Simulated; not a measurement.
# LaAg (Pm-3m): Grüneisen parameters, part 2 of 2

Aim: how the phonons of LaAg (Pm-3m) shift with volume, and the thermal expansion that follows.

DFT PBEsol, scalar-relativistic, plane waves, PAW; PAW set soft_1.

So far, highest frequency on the path or at a solved wavevector (cm⁻¹): step 2 (the dispersion) 107.

### 4. Phonons at the other volume, volume ratio 0.97

The phonons are repeated at this volume on the same k and q meshes.

Input file input.yaml:

```yaml
crystal:
  lattice:
    - [3.7146985936, 0.0, 0.0]
    - [0.0, 3.7146985936, 0.0]
    - [0.0, 0.0, 3.7146985936]
  atoms:
    - { symbol: La, position: [0.5, 0.5, 0.5] }
    - { symbol: Ag, position: [0.0, 0.0, 0.0] }
kpoints:
  mp_grid: { grid: [12, 12, 12] }
hamiltonian:
  xc: pbesol
  pseudopotentials: { kind: paw, paw: { folder: soft_1 }, xc_functional: pbe }
scf:
  occupations: { method: methfessel_paxton, width: 0.2 }
output:
  eigenvalues: true
phonons:
  method: dfpt
  qmesh: [4, 4, 4]
  temperatures: { t_max: 1000, t_step: 50 }
  qpath:
    path:
      - [[0.0, 0.0, 0.0], [0.0, 0.5, 0.0], [0.5, 0.5, 0.0], [0.0, 0.0, 0.0], [0.5, 0.5, 0.5], [0.0, 0.5, 0.0]]
      - [[0.5, 0.5, 0.5], [0.5, 0.5, 0.0]]
    npoints: 10
```

On the command line:

```sh
> dft run input.yaml --threads 4 --pin off --max-ram 10240MiB --backend cpu --events-out ev --progress --plain --runs-dir out
```

Numbers of over 12 decimals in the logs are rounded to 6 here.

What it wrote:

```text
[...]
Crystal: 2 atoms, lattice volume = 51.259 Å³
Basis set: ecut = 420 eV, 1021 PW (Γ), exchange–correlation on 50×50×50 points (8 copies of the dense FFT grid, shifted against one another)
Bands: 19, of which v1, the nominal top of the filled ones, is band 15 counted from 1 (14 counted from 0)
Symmetry: 48 space group operations
k-points: 84 of 1728
[...]
SCF iter   1: F=—  HF=-13689.318870 eV  |F-HF|=—  |Δ(HF+E_count)|=         —  Δρ=2.46e-1  dr2=5.07e1  ethr=3.10e-3  ⟨swp⟩=5.9  Hψ=21611  notcnv=0  defer=21
[...]
SCF iter  13: F=-13684.215815 eV  HF=-13684.215815 eV  |F-HF|=1.82e-12  |Δ(HF+E_count)|=  1.16e-10  S|Δr|=    0.00e0  Δρ=7.57e-8  dr2=3.50e-12  ethr=1.00e-12  ⟨swp⟩=11.2  Hψ=14561  notcnv=0
SCF 1 converged in 13 iterations: F = -13684.215815 eV  dr2 = 3.50e-12
[...]
SCF iter   3: F=-13684.215815 eV  HF=-13684.215815 eV  |F-HF|=1.82e-12  |Δ(HF+E_count)|=    0.00e0  S|Δr|=    0.00e0  Δρ=4.53e-8  dr2=6.53e-13  ethr=1.00e-12  ⟨swp⟩=1.0  Hψ=3552  notcnv=0
SCF 2 converged in 3 iterations: F = -13684.215815 eV  dr2 = 6.53e-13
[...]
NSCF: frozen V_eff on 84 k-points
[...]
SCF converged after 13 iterations
[...]
Free energy (F): -13684.215815 eV
[...]
Internal energy: -13684.218512 eV  (E = F + TS)
E sigma→0 (E₀):  -13684.216489 eV
Entropy (-TS):   0.002697 eV (1.348 meV/atom)
Fermi energy:    13.874657 eV
[...]
--- Band table (eV; the first three rows and the last of 84) ---
  k-point 0: bands = [... 11 lower, 9.0993, 9.0993, 9.0993, 14.0482, 14.0482, 15.5444, 15.5444, 15.5444, ... 12 higher]
  k-point 1: bands = [... 11 lower, 9.0980, 9.0980, 9.1031, 14.0250, 14.1124, 15.5010, 15.5412, 15.5412, ... 12 higher]
  k-point 2: bands = [... 11 lower, 9.0953, 9.0953, 9.1135, 13.9603, 14.2483, 15.3718, 15.5270, 15.5270, ... 12 higher]
  k-point 83: bands = [... 11 lower, 9.5342, 9.5342, 12.0068, 12.0068, 12.0068, 13.9562, 15.6010, 15.6010, ... 12 higher]
[...]
ASR residual: 2.899e-5 → 0.000e0 eV/Å²; symmetrization residual: 5.781e-6 eV/Å²
  ASR residual per site (eV/Å²): 2.52e-5 2.90e-5
  Γ frequencies (cm⁻¹): 0.00 0.00 0.00 110.96 110.96 110.96
--- Phonons (arbitrary-q DFPT): 10 irreducible q on the 4×4×4 mesh ---
[...]
interpolated dispersion: 62 rows × 6 modes
[...]
```

Elapsed: 7.4 min, on 4 threads of Arm Neoverse V2, shared host; peak memory 3.1 GiB; 29 min of CPU time.

Numbers from this step:

```yaml
sum_rule_residual_before_enforcement: 2.90e-5 eV/Å²
lowest_frequency_on_the_path: -30.49 cm⁻¹
highest_frequency_on_the_path_or_at_a_solved_wavevector: 115.3 cm⁻¹
highest_optical_mode_at_the_zone_centre_no_lo_to_term: 111.0 cm⁻¹
lowest_optical_zone_centre_mode: 111.0 cm⁻¹
lowest_mode_on_the_q_mesh_acoustic_modes_at_gamma_apart: -30.49 cm⁻¹
```

Frequencies (cm⁻¹) solved at each irreducible wavevector; negative means imaginary. Frequencies by wavevector, by row:

```csv
q in reciprocal lattice units,star,mode 1,mode 2,mode 3,mode 4,mode 5,mode 6
0 0 0,1,0,0,0,111,111,111
0 0 0.25,6,37.8,37.8,63,103.5,103.5,103.7
0 0 -0.5,3,68,68,75.8,84.6,84.6,102.3
0 0.25 0.25,12,23,48.1,75.9,91.3,95.2,111
0 0.25 -0.5,12,18.8,46.6,61.7,82.7,102.6,113.1
0 -0.5 -0.5,3,-30.5,-30.5,58.2,80.9,115.3,115.3
0.25 0.25 0.25,8,43.5,43.5,57.3,98.4,101.6,101.6
0.25 0.25 -0.5,12,28.5,45,70.9,79.6,98.6,108.7
0.25 -0.5 -0.5,6,33,33,67.3,77.7,107.5,107.5
-0.5 -0.5 -0.5,1,70.4,70.4,70.4,97,97,97
```

The highest optical mode at the zone centre (no LO-TO term) is 111.0 cm⁻¹, +7.3 cm⁻¹ against the base run.

### 5. Relaxing at another volume, volume ratio 1.03

The volume is scaled by 1.03 and held; symmetry leaves nothing to relax, so this is a single point. The modes can then be followed against volume.

input.yaml, the sections that differ from step 4:

```yaml
crystal:
  lattice:
    - [3.7897632338, 0.0, 0.0]
    - [0.0, 3.7897632338, 0.0]
    - [0.0, 0.0, 3.7897632338]
  atoms:
    - { symbol: La, position: [0.5, 0.5, 0.5] }
    - { symbol: Ag, position: [0.0, 0.0, 0.0] }
output:
  forces: true
  stress: true
  eigenvalues: true
  write_density: true
  write_potential: true
  elf: true
  volumetric_format: npy
# kpoints, hamiltonian, scf: as in step 4
# phonons: removed
```

What it wrote:

```text
[...]
Crystal: 2 atoms, lattice volume = 54.430 Å³
Basis set: ecut = 420 eV, 1045 PW (Γ), exchange–correlation on 54×54×54 points (8 copies of the dense FFT grid, shifted against one another)
Bands: 19, of which v1, the nominal top of the filled ones, is band 15 counted from 1 (14 counted from 0)
Symmetry: 48 space group operations
[...]
k-points: 84 of 1728
[...]
k-point 0: bands = [... 11 lower, 8.3011, 8.3011, 8.3011, 13.0736, 13.0736, 14.4226, 14.4226, 14.4226, ... 12 higher]
  k-point 1: bands = [... 11 lower, 8.2991, 8.2991, 8.3046, 13.0557, 13.1295, 14.3842, 14.4216, 14.4216, ... 12 higher]
  k-point 2: bands = [... 11 lower, 8.2944, 8.2944, 8.3141, 13.0055, 13.2385, 14.2711, 14.4153, 14.4153, ... 12 higher]
  k-point 83: bands = [... 11 lower, 8.6922, 8.6922, 11.2151, 11.2151, 11.2151, 12.9672, 14.4688, 14.4688, ... 12 higher]
[key lines of the parts left out:]
SCF converged after 11 iterations
Free energy (F): -13684.216559 eV
Fermi energy:    12.918914 eV
P = ⅓ Tr σ = -1.6447 GPa (-16.447 kbar)
```

The job ended after 2.9 s (4 threads; peak memory 0.43 GiB; 11 s of CPU time).

Numbers from this step:

| Item | Value |
| --- | --- |
| pressure | -1.645 GPa |
| volume per atom | 27.21 Å³ |

The run ends at a pressure of -1.64 GPa.

### 6. Phonons at the other volume, volume ratio 1.03

The phonons are repeated at this volume on the same k and q meshes.

input.yaml, the sections that differ from step 5:

```yaml
output:
  eigenvalues: true
phonons:
  method: dfpt
  qmesh: [4, 4, 4]
  temperatures: { t_max: 1000, t_step: 50 }
  qpath:
    path:
      - [[0.0, 0.0, 0.0], [0.0, 0.5, 0.0], [0.5, 0.5, 0.0], [0.0, 0.0, 0.0], [0.5, 0.5, 0.5], [0.0, 0.5, 0.0]]
      - [[0.5, 0.5, 0.5], [0.5, 0.5, 0.0]]
    npoints: 10
# crystal, kpoints, hamiltonian, scf: as in step 5
```

What it wrote:

```text
[...]
Crystal: 2 atoms, lattice volume = 54.430 Å³
Basis set: ecut = 420 eV, 1045 PW (Γ), exchange–correlation on 54×54×54 points (8 copies of the dense FFT grid, shifted against one another)
Bands: 19, of which v1, the nominal top of the filled ones, is band 15 counted from 1 (14 counted from 0)
Symmetry: 48 space group operations
k-points: 84 of 1728
[...]
k-point 83: bands = [... 11 lower, 8.6923, 8.6923, 11.2151, 11.2151, 11.2151, 12.9671, 14.4687, 14.4687, ... 12 higher]
[...]
ASR residual: 2.356e-5 → 0.000e0 eV/Å²; symmetrization residual: 2.527e-6 eV/Å²
  ASR residual per site (eV/Å²): 2.36e-5 9.97e-6
  Γ frequencies (cm⁻¹): 0.00 0.00 0.00 96.71 96.71 96.71
--- Phonons (arbitrary-q DFPT): 10 irreducible q on the 4×4×4 mesh ---
[...]
interpolated dispersion: 62 rows × 6 modes
[...]
[key lines of the parts left out:]
SCF converged after 13 iterations
Free energy (F): -13684.216559 eV
Fermi energy:    12.918912 eV
```

Run time: 7.6 min. Hardware: 4 threads; peak memory 3.3 GiB.

This step gave:

```
sum-rule residual before enforcement                    : 2.36e-5 eV/Å²
lowest frequency on the path                            : -15.29 cm⁻¹
highest frequency on the path or at a solved wavevector : 99.8 cm⁻¹
highest optical mode at the zone centre (no LO-TO term) : 96.71 cm⁻¹
lowest optical zone-centre mode                         : 96.71 cm⁻¹
lowest mode on the q mesh (acoustic modes at Γ apart)   : -15.29 cm⁻¹
```

Frequencies (cm⁻¹) solved at each irreducible wavevector; negative means imaginary. Frequencies by wavevector, by row:

```csv
q in reciprocal lattice units,star,mode 1,mode 2,mode 3,mode 4,mode 5,mode 6
0 0 0,1,0,0,0,96.7,96.7,96.7
0 0 0.25,6,34.5,34.5,57.6,90.5,90.5,91.5
0 0 -0.5,3,61.5,61.5,66,74.6,74.6,96.5
0 0.25 0.25,12,28.9,42.7,69,82.3,83.2,95.7
0 0.25 -0.5,12,26.9,47.7,53.2,72.3,88.6,99.7
0 -0.5 -0.5,3,-15.3,-15.3,48.6,70,99.3,99.3
0.25 0.25 0.25,8,43,43,54,85.8,88.2,88.2
0.25 0.25 -0.5,12,30.4,47,66.5,69.2,84.3,95.8
0.25 -0.5 -0.5,6,35,35,61.3,66.5,95.3,95.3
-0.5 -0.5 -0.5,1,59.3,59.3,59.3,93.9,93.9,93.9
```

The highest optical mode at the zone centre (no LO-TO term) is 96.7 cm⁻¹, -7.0 cm⁻¹ against the base run.

### 7. Grüneisen parameters

The Grüneisen parameter of a mode is minus the logarithmic change of its frequency with volume, −d ln ω / d ln V; weighted by heat capacity it gives the expansion.

Numbers from this step:

- bulk modulus: 59.2 GPa

Phonon branches along the path, in cm⁻¹:

```csv
point,branch 1,branch 2,branch 3,branch 4,branch 5,branch 6
Γ,0,0,0,104,104,104
halfway,36,36,60,97,97,98
X,65,65,71,80,80,100
halfway,24,48,57,77,95,106
M,-23,-23,53,75,107,107
halfway,26,45,73,87,89,103
Γ,0,0,0,104,104,104
halfway,43,43,56,92,95,95
R,65,65,65,96,96,96
halfway,30,46,69,74,91,102
X,65,65,71,80,80,100
jump to R,65,65,65,96,96,96
halfway,35,35,64,72,101,101
M,-23,-23,53,75,107,107
```

The same for volume x 0.97:

```csv
point,branch 1,branch 2,branch 3,branch 4,branch 5,branch 6
Γ,0,0,0,111,111,111
X,68,68,76,85,85,102
M,-30,-30,58,81,115,115
Γ,0,0,0,111,111,111
R,70,70,70,97,97,97
X,68,68,76,85,85,102
R,70,70,70,97,97,97
M,-30,-30,58,81,115,115
```

The same for volume x 1.03:

```csv
point,branch 1,branch 2,branch 3,branch 4,branch 5,branch 6
Γ,0,0,0,97,97,97
X,62,62,66,75,75,96
M,-15,-15,49,70,99,99
Γ,0,0,0,97,97,97
R,59,59,59,94,94,94
X,62,62,66,75,75,96
R,59,59,59,94,94,94
M,-15,-15,49,70,99,99
```

The first set of phonon branches as a text plot (rows in cm⁻¹):

```
    112 |
    106 |*        ************  ****                 **       ***
    100 | *** ****  **    *   **** *****         ****  *** ***
     94 |   **     *       ** **    *   *************     *
     88 |     *   *          **      **    **    *   **
     82 |      ***        ***          *          *    *** *
     76 |        *********    *                    ******     ***
     70 |     ***            *       ***          ***  * * ***
     64 |    * ****                          *****   ******  *
     58 |   *    * ***     **  *        *  ***   *    * *
     52 |     *       *******       *    ** *    **  *     *  ***
     45 |    *    *          *          ***       ***  *    *
     39 |  *        *     *   * *      *   *
     33 |   *      *                 **            *  *      *
     27 | *                  ***   *                **
     21 |  *         *   * **   **  *
     15 |**                     *
      9 |*          *     *      * *                          *
      3 |                         *
     -3 |
     -9 |             *
    -15 |            *  **                                     *
    -21 |             ***                                       *
    -27 |
         Γ      X      M          Γ            R        X|R     M
```

### 8. Summary of results

| Item | Value |
| --- | --- |
| bulk modulus | 59.2 GPa |

No expansion is given, because modes are imaginary at one volume or more. The highest optical mode at Γ goes from 111 to 97 cm⁻¹ as the cell grows, a Grüneisen parameter of 2.29. Branches are matched by rank, so values near crossings are rough. With no gap, or one that is small against the smearing, the frequencies hang on the k mesh and the smearing, most of all near Kohn anomalies. Spin-orbit coupling is left out, which can matter for the heavy elements here. The PAW files were made for PBE and serve the other functionals too. A phonon run warned that its eigensolver left some bands unconverged in a pass.

[Logs are printed without paths, hosts, clocks, repeated set-up lines and the standing remarks that a program may print on its own settings, such as how far it seeks lower states.]

[Hosts, paths, dates, database ids (printed as entryN), source tags and the programs' standing remarks are cut or masked in the printed files.]
